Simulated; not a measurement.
**Collinear magnetic orders of CrCl3**

A self-consistent run ends on one state, which hangs on the start. Several orders of CrCl3 are therefore started and their energies compared.

Main program and level: unnamed code; PBE with U = 3.5 eV on Cr d; plane-wave spin-polarised DFT, collinear, default PAW files, self-consistent single point.

### Step 1. The structure

It takes space group R-3 (No. 148, trigonal). Conventional cell: a = 5.996 Å, b = 5.996 Å, c = 17.885 Å, α = 90.00°, β = 90.00°, γ = 120.00°. Nearest to Cr lie 6 Cl at 2.35 Å. Cl has 2 Cr at 2.35 Å nearest. Farther neighbours and most contacts between anions are not listed.

### Step 2. Order 1, typed as ferro ++

A self-consistent run from these starting moments shows which magnetic state they lead to.

All moments start parallel, the simplest order.

Input file input.yaml:

```yaml
crystal:
  lattice:
    - [2.9980550308, 1.7309278791, 5.9617363935]
    - [-2.9980550308, 1.7309278791, 5.9617363935]
    - [0.0, -3.4618557582, 5.9617363935]
  atoms:
    - { symbol: Cr, position: [0.33346941, 0.33346941, 0.33346941], spin: 3.0 }
    - { symbol: Cr, position: [0.66653059, 0.66653059, 0.66653059], spin: 3.0 }
    - { symbol: Cl, position: [0.7189922, 0.07437532, 0.43065408] }
    - { symbol: Cl, position: [0.92562468, 0.56934592, 0.2810078] }
    - { symbol: Cl, position: [0.07437532, 0.43065408, 0.7189922] }
    - { symbol: Cl, position: [0.56934592, 0.2810078, 0.92562468] }
    - { symbol: Cl, position: [0.2810078, 0.92562468, 0.56934592] }
    - { symbol: Cl, position: [0.43065408, 0.7189922, 0.07437532] }
magnetization:
  spin_polarized: true
kpoints:
  mp_grid: { grid: [6, 6, 6] }
hamiltonian:
  xc: pbe
  hubbard: { sites: [{ species: Cr, l: d, u_eff: 3.5 }] }
scf:
  occupations: { method: fermi_dirac, width: 0.1 }
checkpoint:
  write: ground.run
  compress: false
  write_wavefunctions: false
  write_every: 100000
```

Launch:

```
> dft run input.yaml --threads 4 --pin off --max-ram 8192MiB --backend cpu --events-out ev --progress --plain --runs-dir out
```

Numbers of over 12 decimals in the logs are rounded to 6 here.

Log:

```text
Cr: projections on atomic orbitals take those of the free atom [Ne] 3s2 3p6 3d5 4s1, of charge +0.00 (hamiltonian.pseudopotentials.projection_atoms); the dataset's partial waves leave at most 7.0e-7 of an orbital's norm unspanned inside its sphere
Cl: projections on atomic orbitals take those of the free atom [Ne] 3s2 3p5, of charge +0.00 (hamiltonian.pseudopotentials.projection_atoms); the dataset's partial waves leave at most 2.1e-7 of an orbital's norm unspanned inside its sphere
Engine: dft, aarch64-unknown-linux-gnu
Pseudopotentials: kind: paw
Pseudopotential: Cr, paw, valence charge 14, recommended cutoff 420 eV (normal), Cr.paw
Pseudopotential: Cl, paw, valence charge 7, recommended cutoff 420 eV (normal), Cl.paw
Functional definition: PBE
  parameter kappa = 0.804
  parameter beta = 0.066725
  exchange = pbe_x(kappa = kappa, mu = beta*pi^2/3)
  correlation = pbe_c(beta = beta)
Crystal: 8 atoms, lattice volume = 185.628 Å³
Basis set: ecut = 420 eV, 3601 PW (Γ)
Bands: 46, of which v1, the nominal top of the filled ones, is band 35 counted from 1 (34 counted from 0)
Symmetry: 6 space group operations
Space group: R-3 (ITA 148), of the structure as read, at distance tolerance 5.7e-5 Å
Magnetic group: BNS 148.17 (UNI 1247), of the structure as read, at distance tolerance 5.7e-5 Å
k-points: 40 of 216
Non-local potential: Cr, projectors of the file, l = 0: 3, l = 1: 2, l = 2: 3, l = 3: 1
Non-local potential: Cl, projectors of the file, l = 0: 2, l = 1: 2, l = 2: 2
PAW form: soft (Blöchl's): semilocal exchange-correlation on the pseudo side does not see the compensation charge
PAW one-centre angular grid: Cr, 590 points (default); XC on 64 Gauss nodes
PAW one-centre angular grid: Cl, 110 points (default); XC on 64 Gauss nodes
Initial density: superposition of atomic densities (chi_scale 0.1, normalization cell, long waves kept (reshape's long-wave potential 0.17 eV rms))
Starting moments: Σ|m| = 6 μB on 2 of 8 sites
Initial wavefunctions: pseudopotential atomic-orbital guess
Functional: x = pbe(κ = 0.804, μ = 0.219515), c = pbe(β = 0.066725)
SCF iter   1: F=—  HF=-13240.022075 eV  |F-HF|=—  |Δ(HF+E_count)|=         —  Δρ=6.87e-2 (↑6.87e-2 ↓4.09e-2)  dr2=3.84e1  dr2_m=6.73e-1  M=6.008 μB ∫|m|=7.946 μB  β_m=1.00  ethr=3.10e-3  ⟨swp⟩=8.6  Hψ=16271  notcnv=0
preconditioner: auto → Resta (q_TF=auto, 2.319 Å⁻¹)  ε∞=5.7  [insulator: Δε(μ)=0.734 eV  Ē_g=9.257 eV  σ=0.100 eV  W_gap=0.95  n_scr=34 (ndim 8)  ℏωp=20.0 eV  f_vac=0.070  D(μ)=0.47/eV (n_scr^D=0)  ε∞_Penn≈5.7]
spin=Collinear: Resta preconditioning applied to the charge; magnetization (m = ρ↑ − ρ↓) channel mixes plain (no charge-response kernel on spin).
SCF iter   2: F=—  HF=-13236.611223 eV  |F-HF|=—  |Δ(HF+E_count)|=    3.41e0  Δρ=2.84e-2 (↑2.84e-2 ↓1.28e-2)  dr2=2.55e0  dr2_m=1.81e-1  M=6.000 μB ∫|m|=7.555 μB  β_m=0.30  ethr=3.10e-3  ⟨swp⟩=3.3  Hψ=8444  notcnv=0  defer=160
SCF iter   3: F=—  HF=-13236.936636 eV  |F-HF|=—  |Δ(HF+E_count)|=   3.25e-1  Δρ=1.62e-2 (↑1.62e-2 ↓8.23e-3)  dr2=1.09e0  dr2_m=6.20e-2  M=6.000 μB ∫|m|=7.598 μB  β_m=1.00  ethr=3.10e-3  ⟨swp⟩=2.2  Hψ=5340  notcnv=0  defer=160
SCF iter   4: F=—  HF=-13237.221732 eV  |F-HF|=—  |Δ(HF+E_count)|=   2.85e-1  Δρ=7.84e-3 (↑7.84e-3 ↓3.14e-3)  dr2=2.24e-1  dr2_m=1.37e-2  M=6.000 μB ∫|m|=7.726 μB  β_m=1.00  ethr=1.55e-3  ⟨swp⟩=2.8  Hψ=7143  notcnv=0  defer=160
SCF iter   5: F=—  HF=-13237.375612 eV  |F-HF|=—  |Δ(HF+E_count)|=   1.54e-1  Δρ=9.93e-3 (↑9.93e-3 ↓2.39e-3)  dr2=3.42e-1  dr2_m=2.77e-2  M=6.000 μB ∫|m|=7.455 μB  β_m=0.30  ethr=3.20e-4  ⟨swp⟩=2.8  Hψ=7476  notcnv=0  defer=160
SCF iter   6: F=—  HF=-13237.456306 eV  |F-HF|=—  |Δ(HF+E_count)|=   8.07e-2  Δρ=4.29e-3 (↑4.29e-3 ↓8.16e-4)  dr2=4.06e-2  dr2_m=8.91e-3  M=6.000 μB ∫|m|=7.440 μB  β_m=1.00  ethr=3.20e-4  ⟨swp⟩=2.5  Hψ=5743  notcnv=0  defer=160
SCF iter   7: F=—  HF=-13237.519667 eV  |F-HF|=—  |Δ(HF+E_count)|=   6.34e-2  Δρ=9.33e-4 (↑9.33e-4 ↓7.12e-4)  dr2=2.70e-3  dr2_m=2.71e-4  M=6.000 μB ∫|m|=7.395 μB  β_m=0.30  ethr=5.80e-5  ⟨swp⟩=2.2  Hψ=6786  notcnv=0  defer=160
SCF iter   8: F=—  HF=-13237.552371 eV  |F-HF|=—  |Δ(HF+E_count)|=   3.27e-2  Δρ=7.24e-4 (↑4.89e-4 ↓7.24e-4)  dr2=9.29e-4  dr2_m=4.14e-4  M=6.000 μB ∫|m|=7.348 μB  β_m=0.30  ethr=3.86e-6  ⟨swp⟩=2.1  Hψ=5942  notcnv=0  defer=160
Mixer restart at iter 8: flushing history
spin-set hold released at iteration 8 (site moments contracting): the magnetisation degrees of freedom join the quasi-Newton model from the next iteration; the mixer history was flushed
SCF iter   9: F=—  HF=-13237.570553 eV  |F-HF|=—  |Δ(HF+E_count)|=   1.82e-2  Δρ=1.20e-3 (↑1.20e-3 ↓5.43e-4)  dr2=1.44e-3  dr2_m=1.28e-3  M=6.000 μB ∫|m|=7.296 μB  β_m=0.65  ethr=1.33e-6  ⟨swp⟩=2.0  Hψ=5218  notcnv=0  defer=160
SCF iter  10: F=—  HF=-13237.593931 eV  |F-HF|=—  |Δ(HF+E_count)|=   2.34e-2  Δρ=9.52e-4 (↑7.90e-4 ↓9.52e-4)  dr2=2.32e-4  dr2_m=1.18e-3  M=6.000 μB ∫|m|=7.208 μB  β_m=0.82  ethr=1.33e-6  ⟨swp⟩=2.0  Hψ=6680  notcnv=0  defer=160
SCF iter  11: F=—  HF=-13237.601207 eV  |F-HF|=—  |Δ(HF+E_count)|=   7.28e-3  Δρ=1.07e-3 (↑1.07e-3 ↓2.97e-4)  dr2=1.46e-3  dr2_m=7.65e-4  M=6.000 μB ∫|m|=7.100 μB  β_m=0.91  ethr=3.32e-7  ⟨swp⟩=2.5  Hψ=6754  notcnv=0  defer=160
SCF iter  12: F=—  HF=-13237.601593 eV  |F-HF|=—  |Δ(HF+E_count)|=   3.86e-4  Δρ=1.47e-4 (↑1.13e-4 ↓1.47e-4)  dr2=1.14e-4  dr2_m=3.10e-6  M=6.000 μB ∫|m|=7.067 μB  β_m=0.89  ethr=3.32e-7  ⟨swp⟩=2.0  Hψ=6392  notcnv=0  defer=160
SCF iter  13: F=—  HF=-13237.601585 eV  |F-HF|=—  |Δ(HF+E_count)|=   8.42e-6  Δρ=1.37e-5 (↑1.37e-5 ↓8.46e-6)  dr2=2.75e-7  dr2_m=1.58e-7  M=6.000 μB ∫|m|=7.058 μB  β_m=0.92  ethr=1.63e-7  ⟨swp⟩=2.0  Hψ=5612  notcnv=0  defer=160
SCF iter  14: F=—  HF=-13237.601585 eV  |F-HF|=—  |Δ(HF+E_count)|=   3.55e-7  Δρ=6.27e-6 (↑6.27e-6 ↓3.23e-6)  dr2=1.61e-7  dr2_m=6.32e-9  M=6.000 μB ∫|m|=7.057 μB  β_m=0.96  ethr=1.43e-10  ⟨swp⟩=3.0  Hψ=8720  notcnv=0
SCF iter  15: F=-13237.601585 eV  HF=-13237.601585 eV  |F-HF|=1.66e-9  |Δ(HF+E_count)|=  6.58e-10  Δρ=8.51e-7 (↑3.88e-7 ↓8.51e-7)  dr2=4.68e-9  dr2_m=3.00e-10  M=6.000 μB ∫|m|=7.057 μB  ethr=1.43e-10  ⟨swp⟩=2.3  Hψ=6855  notcnv=0
SCF 1 converged in 15 iterations: F = -13237.601585 eV  dr2 = 4.68e-9
  greatest PAW one-centre occupation: 1.000 electrons in one spin orbital (limit 2), on the Cr atom at site 1 (counted from 0), in its partial waves of l = 0
SCF converged after 15 iterations
Magnetization: 6.0000 μB (38.0000 up, 32.0000 down)
Absolute magnetization: 7.0529 μB (∫|ρ↑−ρ↓|, with the PAW one-centre terms)
Spin contamination: 0.1611 ħ² per cell (⟨S²⟩ above its minimum at these occupations)
Per-site moments (μB) at R_I (Å): [(2.813362, 0.969680), (2.813362, 0.969680), (-0.060461, 0.969680), (-0.060461, 0.969680), (-0.060461, 0.969680), (-0.060461, 0.969680), (-0.060461, 0.969680), (-0.060461, 0.969680)]
Free energy (F): -13237.601585 eV
Harris-Foulkes:  -13237.601585 eV  (|F-HF|=1.66e-9)
Internal energy: -13237.601569 eV  (E = F + TS)
E sigma→0 (E₀):  -13237.601577 eV
Entropy (-TS):   -0.000016 eV (-0.002 meV/atom)
Fermi energy:    4.153938 eV
--- Per-component energies (eV) ---
  E_band       = -832.349683
  E_kinetic    = 1645.003966
  E_local      = -7040.650193  (includes V_loc(G=0)·N_el)
  E_nonlocal   = 332.546040
  E_hartree    = 2890.942111
  E_xc         = -918.557319
  E_vxc        = -1083.526913  (∫ρ·V_xc dr)
  E_hubbard    = 3.784578  (on-site DFT+U / exact-exchange correction)
  E_vhub       = -8.161359  (the Hubbard potential's part of the band-sum identity)
  E_paw        = -6347.104265  (= ΣΔE_a)
  E_vpaw       = -459.441190  (= ΣTr[D̂ρ^β])
  E_aug_tail   = 0.001300  (compensation charges beyond the density's cutoff)
  E_ewald      = -3803.567786
  E_smearing   = -0.000016  (= −TS)
  E_closure    = 0.000000  (closes the sum)
  Σ components = -13237.601585   (vs F -13237.601585, Δ=0.00e0)
Occupation matrices written to <dir>
```

The job ended after 12 s (4 threads of Arm Neoverse V2, shared host; peak memory 0.98 GiB; 46 s of CPU time).

Site moment by atom:

```csv
atom,site moment (μB)
Cr1,2.81
Cr2,2.81
Cl3,-0.06
Cl4,-0.06
Cl5,-0.06
Cl6,-0.06
Cl7,-0.06
Cl8,-0.06
```

The run ends ferromagnetic, with moments up to 2.81 μB.

### Step 3. Run 2 (antiferro q=(0,1/2,1/2) +−−+)

Wavevectors q are in fractions of the reciprocal vectors of the first cell as typed.

Now an order with opposed moments, at the same cutoff and smearing.

To compare like with like, the orbital state of the lowest run so far is carried over.

The cell is doubled to 16 atoms to hold this order.

Input file input.yaml:

```yaml
crystal:
  lattice:
    - [2.9980550308, 1.7309278791, 5.9617363935]
    - [-5.9961100616, 3.4618557582, 11.923472787]
    - [-2.9980550308, -1.7309278791, 11.923472787]
  atoms:
    - { symbol: Cr, position: [0.33346941, 0.0, 0.33346941], spin: 3.0 }
    - { symbol: Cr, position: [0.33346941, 0.5, 0.33346941], spin: -3.0 }
    - { symbol: Cr, position: [0.66653059, 0.0, 0.66653059], spin: -3.0 }
    - { symbol: Cr, position: [0.66653059, 0.5, 0.66653059], spin: 3.0 }
    - { symbol: Cl, position: [0.7189922, 0.82186062, 0.43065408] }
    - { symbol: Cl, position: [0.7189922, 0.32186062, 0.43065408] }
    - { symbol: Cl, position: [0.92562468, 0.14416906, 0.2810078] }
    - { symbol: Cl, position: [0.92562468, 0.64416906, 0.2810078] }
    - { symbol: Cl, position: [0.07437532, 0.85583094, 0.7189922] }
    - { symbol: Cl, position: [0.07437532, 0.35583094, 0.7189922] }
    - { symbol: Cl, position: [0.56934592, 0.67769156, 0.92562468] }
    - { symbol: Cl, position: [0.56934592, 0.17769156, 0.92562468] }
    - { symbol: Cl, position: [0.2810078, 0.17813938, 0.56934592] }
    - { symbol: Cl, position: [0.2810078, 0.67813938, 0.56934592] }
    - { symbol: Cl, position: [0.43065408, 0.32230844, 0.07437532] }
    - { symbol: Cl, position: [0.43065408, 0.82230844, 0.07437532] }
magnetization:
  spin_polarized: true
kpoints:
  mp_grid: { grid: [6, 3, 6] }
hamiltonian:
  xc: pbe
  hubbard:
    occupation_matrices:
      a0_more:
        matrix:
          - [0.9874, 0.0, 0.0, 0.0, 0.0]
          - [0.0, 0.6078, 0.0, 0.2679, -0.0004]
          - [0.0, 0.0, 0.6078, -0.0004, -0.2679]
          - [0.0, 0.2679, -0.0004, 0.8, 0.0]
          - [0.0, -0.0004, -0.2679, 0.0, 0.8]
      a0_less:
        matrix:
          - [0.0646, 0.0, 0.0, 0.0, 0.0]
          - [0.0, 0.1842, 0.0, -0.0815, 0.0001]
          - [0.0, 0.0, 0.1842, 0.0001, 0.0815]
          - [0.0, -0.0815, 0.0001, 0.1291, 0.0]
          - [0.0, 0.0001, 0.0815, 0.0, 0.1291]
      a1_more:
        matrix:
          - [0.9874, 0.0, 0.0, 0.0, 0.0]
          - [0.0, 0.6078, 0.0, 0.2679, -0.0004]
          - [0.0, 0.0, 0.6078, -0.0004, -0.2679]
          - [0.0, 0.2679, -0.0004, 0.8, 0.0]
          - [0.0, -0.0004, -0.2679, 0.0, 0.8]
      a1_less:
        matrix:
          - [0.0646, 0.0, 0.0, 0.0, 0.0]
          - [0.0, 0.1842, 0.0, -0.0815, 0.0001]
          - [0.0, 0.0, 0.1842, 0.0001, 0.0815]
          - [0.0, -0.0815, 0.0001, 0.1291, 0.0]
          - [0.0, 0.0001, 0.0815, 0.0, 0.1291]
    sites:
      - { site: 0, l: d, u_eff: 3.5, starting_ns: [{ spin: up, occupation_matrix: a0_more }, { spin: down, occupation_matrix: a0_less }] }
      - { site: 1, l: d, u_eff: 3.5, starting_ns: [{ spin: up, occupation_matrix: a0_less }, { spin: down, occupation_matrix: a0_more }] }
      - { site: 2, l: d, u_eff: 3.5, starting_ns: [{ spin: up, occupation_matrix: a1_less }, { spin: down, occupation_matrix: a1_more }] }
      - { site: 3, l: d, u_eff: 3.5, starting_ns: [{ spin: up, occupation_matrix: a1_more }, { spin: down, occupation_matrix: a1_less }] }
scf:
  occupations: { method: fermi_dirac, width: 0.1 }
  lower_state_search: "off"
checkpoint:
  write: ground.run
  compress: false
  write_wavefunctions: false
  write_every: 100000
```

Log:

```text
[...]
Crystal: 16 atoms, lattice volume = 371.255 Å³
Basis set: ecut = 420 eV, 7217 PW (Γ)
Bands: 92, of which v1, the nominal top of the filled ones, is band 70 counted from 1 (69 counted from 0)
Symmetry: 2 space group operations
[...]
k-points: 56 of 108
[...]
Starting moments: Σ|m| = 12 μB on 4 of 16 sites
Starting magnetic order: antiferromagnet; a translation exchanges its spin sublattices: spin-degenerate at every k-point
[...]
SCF iter   1: F=—  HF=-26479.629284 eV  |F-HF|=—  |Δ(HF+E_count)|=         —  Δρ=4.65e-2 (↑4.65e-2 ↓4.65e-2)  dr2=5.38e1  dr2_m=9.18e-1  M=0.000 μB ∫|m|=14.640 μB  β_m=1.00  ethr=3.10e-3  ⟨swp⟩=7.5  Hψ=21694  notcnv=0  defer=91
[...]
SCF iter  18: F=-26475.169626 eV  HF=-26475.169626 eV  |F-HF|=8.92e-9  |Δ(HF+E_count)|=   2.26e-7  Δρ=1.70e-6 (↑1.70e-6 ↓1.70e-6)  dr2=2.44e-8  dr2_m=4.95e-9  M=0.000 μB ∫|m|=13.997 μB  ethr=7.14e-11  ⟨swp⟩=3.0  Hψ=11120  notcnv=0
SCF 1 converged in 18 iterations: F = -26475.169626 eV  dr2 = 2.44e-8
[...]
SCF converged after 18 iterations
Magnetization: 0.0000 μB (70.0000 up, 70.0000 down)
Absolute magnetization: 13.9871 μB (∫|ρ↑−ρ↓|, with the PAW one-centre terms)
[...]
Per-site moments (μB) at R_I (Å): [(2.799111, 0.969680), (-2.799111, 0.969680), (-2.799111, 0.969680), (2.799111, 0.969680), (-0.057362, 0.969680), (0.057362, 0.969680), (-0.0004678, 0.969680), (0.0004678, 0.969680), (0.0004678, 0.969680), (-0.0004678, 0.969680), (0.057936, 0.969680), (-0.057936, 0.969680), (0.057362, 0.969680), (-0.057362, 0.969680), (-0.057936, 0.969680), (0.057936, 0.969680)]
Free energy (F): -26475.169626 eV
[...]
Internal energy: -26475.169605 eV  (E = F + TS)
E sigma→0 (E₀):  -26475.169616 eV
Entropy (-TS):   -0.000021 eV (-0.001 meV/atom)
Fermi energy:    4.119548 eV
[...]
--- Specified on-site occupations, and those of the state reported ---
  electrons in the specified blocks: 17.9768 specified, 17.9760 found
  site 1 (l=d) ↓: largest change of an orbital's occupation 0.0073; electrons 3.8030 specified, 3.7953 found; spectral distance 0.0070
[...]
site 0 (l=d) ↑: largest change of an orbital's occupation 0.0073; electrons 3.8030 specified, 3.7953 found; spectral distance 0.0070
[...]
Occupation matrices written to <dir>
```

Wall time 54 s (4 threads); peak memory 3.4 GiB; 3.6 min of CPU time.

Site moment by atom:

```csv
atom,site moment (μB)
Cr1,2.80
Cr2,-2.80
Cr3,-2.80
Cr4,2.80
Cl5,-0.06
Cl6,0.06
Cl7,0.00
Cl8,0.00
Cl9,0.00
Cl10,0.00
Cl11,0.06
Cl12,-0.06
Cl13,0.06
Cl14,-0.06
Cl15,-0.06
Cl16,0.06
```

The run ends antiferromagnetic, with moments up to 2.80 μB, 2.10 meV an atom above the first run in free energy.

### Step 4. Order 3, typed as antiferro q=(1/2,1/2,1/2) +−+−

The density is converged from the given moments; the state reached depends on that start.

The shells start from the occupation matrices of the lowest run so far, in the hope that the orders share one orbital state.

The cell is doubled to 16 atoms to hold this order.

This run holds the same structure in another cell (a 6.894 → 13.788 Å, b 13.788 → 12.416 Å, α 25.8 → 27.9°, β 46.3 → 25.8°, γ 51.6 → 25.8°).

Input file input.yaml:

```yaml
crystal:
  lattice:
    - [5.9961100616, 3.4618557582, 11.923472787]
    - [0.0, 3.4618557582, 11.923472787]
    - [2.9980550308, -1.7309278791, 11.923472787]
  atoms:
    - { symbol: Cr, position: [0.833265295, 0.33346941, 0.33346941], spin: 3.0 }
    - { symbol: Cr, position: [0.333265295, 0.33346941, 0.33346941], spin: -3.0 }
    - { symbol: Cr, position: [0.666734705, 0.66653059, 0.66653059], spin: 3.0 }
    - { symbol: Cr, position: [0.166734705, 0.66653059, 0.66653059], spin: -3.0 }
    - { symbol: Cl, position: [0.1069814, 0.07437532, 0.43065408] }
    - { symbol: Cl, position: [0.6069814, 0.07437532, 0.43065408] }
    - { symbol: Cl, position: [0.03763548, 0.56934592, 0.2810078] }
    - { symbol: Cl, position: [0.53763548, 0.56934592, 0.2810078] }
    - { symbol: Cl, position: [0.46236452, 0.43065408, 0.7189922] }
    - { symbol: Cl, position: [0.96236452, 0.43065408, 0.7189922] }
    - { symbol: Cl, position: [0.68135672, 0.2810078, 0.92562468] }
    - { symbol: Cl, position: [0.18135672, 0.2810078, 0.92562468] }
    - { symbol: Cl, position: [0.3930186, 0.92562468, 0.56934592] }
    - { symbol: Cl, position: [0.8930186, 0.92562468, 0.56934592] }
    - { symbol: Cl, position: [0.81864328, 0.7189922, 0.07437532] }
    - { symbol: Cl, position: [0.31864328, 0.7189922, 0.07437532] }
magnetization:
  spin_polarized: true
kpoints:
  mp_grid: { grid: [3, 6, 6] }
hamiltonian:
  xc: pbe
  hubbard:
    occupation_matrices:
      a0_more:
        matrix:
          - [0.9874, 0.0, 0.0, 0.0, 0.0]
          - [0.0, 0.6078, 0.0, 0.2679, -0.0004]
          - [0.0, 0.0, 0.6078, -0.0004, -0.2679]
          - [0.0, 0.2679, -0.0004, 0.8, 0.0]
          - [0.0, -0.0004, -0.2679, 0.0, 0.8]
      a0_less:
        matrix:
          - [0.0646, 0.0, 0.0, 0.0, 0.0]
          - [0.0, 0.1842, 0.0, -0.0815, 0.0001]
          - [0.0, 0.0, 0.1842, 0.0001, 0.0815]
          - [0.0, -0.0815, 0.0001, 0.1291, 0.0]
          - [0.0, 0.0001, 0.0815, 0.0, 0.1291]
      a1_more:
        matrix:
          - [0.9874, 0.0, 0.0, 0.0, 0.0]
          - [0.0, 0.6078, 0.0, 0.2679, -0.0004]
          - [0.0, 0.0, 0.6078, -0.0004, -0.2679]
          - [0.0, 0.2679, -0.0004, 0.8, 0.0]
          - [0.0, -0.0004, -0.2679, 0.0, 0.8]
      a1_less:
        matrix:
          - [0.0646, 0.0, 0.0, 0.0, 0.0]
          - [0.0, 0.1842, 0.0, -0.0815, 0.0001]
          - [0.0, 0.0, 0.1842, 0.0001, 0.0815]
          - [0.0, -0.0815, 0.0001, 0.1291, 0.0]
          - [0.0, 0.0001, 0.0815, 0.0, 0.1291]
    sites:
      - { site: 0, l: d, u_eff: 3.5, starting_ns: [{ spin: up, occupation_matrix: a0_more }, { spin: down, occupation_matrix: a0_less }] }
      - { site: 1, l: d, u_eff: 3.5, starting_ns: [{ spin: up, occupation_matrix: a0_less }, { spin: down, occupation_matrix: a0_more }] }
      - { site: 2, l: d, u_eff: 3.5, starting_ns: [{ spin: up, occupation_matrix: a1_more }, { spin: down, occupation_matrix: a1_less }] }
      - { site: 3, l: d, u_eff: 3.5, starting_ns: [{ spin: up, occupation_matrix: a1_less }, { spin: down, occupation_matrix: a1_more }] }
scf:
  occupations: { method: fermi_dirac, width: 0.1 }
  lower_state_search: "off"
checkpoint:
  write: ground.run
  compress: false
  write_wavefunctions: false
  write_every: 100000
```

Log:

```text
[...]
Crystal: 16 atoms, lattice volume = 371.255 Å³
Basis set: ecut = 420 eV, 7203 PW (Γ)
Bands: 92, of which v1, the nominal top of the filled ones, is band 70 counted from 1 (69 counted from 0)
Symmetry: 6 space group operations
[...]
k-points: 20 of 108
[...]
Starting moments: Σ|m| = 12 μB on 4 of 16 sites
[...]
Free energy (F): -26475.120893 eV
[...]
Internal energy: -26475.120871 eV  (E = F + TS)
E sigma→0 (E₀):  -26475.120882 eV
Entropy (-TS):   -0.000021 eV (-0.001 meV/atom)
Fermi energy:    4.115093 eV
[...]
--- Specified on-site occupations, and those of the state reported ---
  electrons in the specified blocks: 17.9768 specified, 17.9787 found
[...]
Occupation matrices written to <dir>
[key lines of the parts left out:]
SCF converged after 20 iterations
Magnetization: 0.0000 μB (70.0000 up, 70.0000 down)
```

The job ended after 24 s (4 threads; peak memory 2.2 GiB).

Site moment by atom:

```csv
atom,site moment (μB)
Cr1,2.78
Cr2,-2.78
Cr3,2.78
Cr4,-2.78
Cl5,0.00
Cl6,0.00
Cl7,0.00
Cl8,0.00
Cl9,0.00
Cl10,0.00
Cl11,0.00
Cl12,0.00
Cl13,0.00
Cl14,0.00
Cl15,0.00
Cl16,0.00
```

The run ends antiferromagnetic, with moments up to 2.78 μB, 5.14 meV an atom above the first run in free energy.

(Continued in part 2 of 2.)

[Logs and program files are shortened in this print: banners, set-up blocks, solver, clock and traceback lines can be left out without a mark of their own.]

[Logs are printed without paths, hosts, clocks, repeated set-up lines and the standing remarks that a program may print on its own settings, such as how far it seeks lower states.]

[Hosts, paths, dates, database ids (printed as entryN), source tags and the programs' standing remarks are cut or masked in the printed files.]

[Where a cell is said to come from a database of computed structures, the database is the Materials Project.]
